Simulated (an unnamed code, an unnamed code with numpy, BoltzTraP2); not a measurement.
## SiC (Moissanite 3C): |S| of holes against n = N_ionised, fitted and tested on a withheld row

System: SiC (Moissanite 3C), 1 Si and 1 C in the cell, space group F-43m. Cell as run: a = 3.082, b = 3.082, c = 3.082 Å, angles 60.0, 60.0, 60.0°, 2 atoms. From the study “What limits the mobility in SiC (Moissanite 3C)”.

Method: DFT PBE, scalar-relativistic, plane waves, PAW (unnamed code). Settings shared by all rows: cutoff 420 eV. The relaxation-time mobilities include in-scattering, computed again from the inputs after a first pass without it. The continuum model cannot tell whether a carrier traps itself on a few atoms, as holes do in many halides and oxides. Two models stand side by side: the polaron model dresses the carrier and counts polar modes alone, while the relaxation-time model keeps the bare mass and adds acoustic and impurity scattering, so their mobilities need not agree. Hellwarth's formula also reads low where kT is well under the phonon energy, by about 3kT/2ħω. These are closed-form models on parabolic, isotropic bands, good for trends.

Parabolic valleys; elastic rates added, polar scattering with in-scattering (Rode's ladder).

Computed values, one withheld:

```
n = N_ionised (cm⁻³)  |S| of holes (μV/K)
            1.000e15                 1198
            1.000e16                 1003
            1.000e17                    ?
            1.000e18                  637
            1.000e19                  456
            1.000e20                  248
```

Fit the rows given and predict the |S| of holes at n = N_ionised = 1.000e17 cm⁻³.

**Law.** For a non-degenerate semiconductor the Seebeck coefficient moves by (k/e) ln 10 = 198 μV/K for each decade of carriers, a straight line in log10 n. Only rows with |S| over 200 μV/K (a picked bound, near the onset of degeneracy) and past any maximum of |S| are used. In symbols, S = c0 + c1 log10 n, with |S| of holes in μV/K.

**Fit.** Least squares on 5 rows: the means are 17.6 for log10 n and 708.4 for the value; the sums about the means are Sxx = 17.2 and Sxy = -3231.2. So c1 = Sxy/Sxx = -187.86 and c0 = 708.4 − c1 × 17.6 = 4014.74.

```
n = N_ionised (cm⁻³)  log10 n  computed     fit  computed − fit
            1.000e15       15      1198  1196.8             1.2
            1.000e16       16      1003  1009.0            -6.0
            1.000e18       18       637   633.3             3.7
            1.000e19       19       456   445.4            10.6
            1.000e20       20       248   257.5            -9.5
```

The slope is -188 μV/K a decade, 95 % of the non-degenerate 198.

**Prediction.** At n = N_ionised = 1.000e17 cm⁻³, log10 n = 17, so the law predicts 821.1 μV/K. The computed value is 814 μV/K, 7.1 below the prediction (0.9 % of it). The row lies between fitted rows, so this is an interpolation. The miss is about equal to the rms residual of the fit, 7.1.

Measured cost of this study's runs, whether or not they are used above (PBE, SiC, 2 atoms), all on 4 threads of Intel Xeon 6975P-C (Granite Rapids), shared host:

| program | run | k-mesh | cutoff | dense mesh | runs | wall time |
| --- | --- | --- | --- | --- | --- | --- |
| unnamed code | SCF | 8×8×8 | 420 eV | – | 1 | 0.19 s |
| unnamed code | SCF | 10×10×10 | 420 eV | – | 1 | 0.27 s |
| unnamed code | SCF, dense-mesh levels and bands, from a saved state | 10×10×10 | 420 eV | 24×24×24 | 1 | 1 s |
| unnamed code | SCF and states at listed k-points, from a saved state | 10×10×10 | 420 eV | – | 1 | 0.44 s |
| BoltzTraP2 | BoltzTraP2 interpolation and integration | – | – | 24×24×24 | 1 | 10 s |
| unnamed code | SCF and states at listed k-points | 8×8×8 | 420 eV | – | 4 | 0.26 to 0.37 s each |
| unnamed code | relaxation of atoms and states at listed k-points | 8×8×8 | 420 eV | – | 2 | 1 to 1.1 s each |
| unnamed code | DFPT phonons | 10×10×10 | 420 eV | – | 1 | 3.7 s |

[Launcher and loader lines and one remark on files are left out of these logs.]

[Logs are printed without paths, hosts, clocks, repeated set-up lines and the standing remarks that a program may print on its own settings, such as how far it seeks lower states.]

[Hosts, paths, dates, database ids (printed as entryN), source tags and the programs' standing remarks are cut or masked in the printed files.]
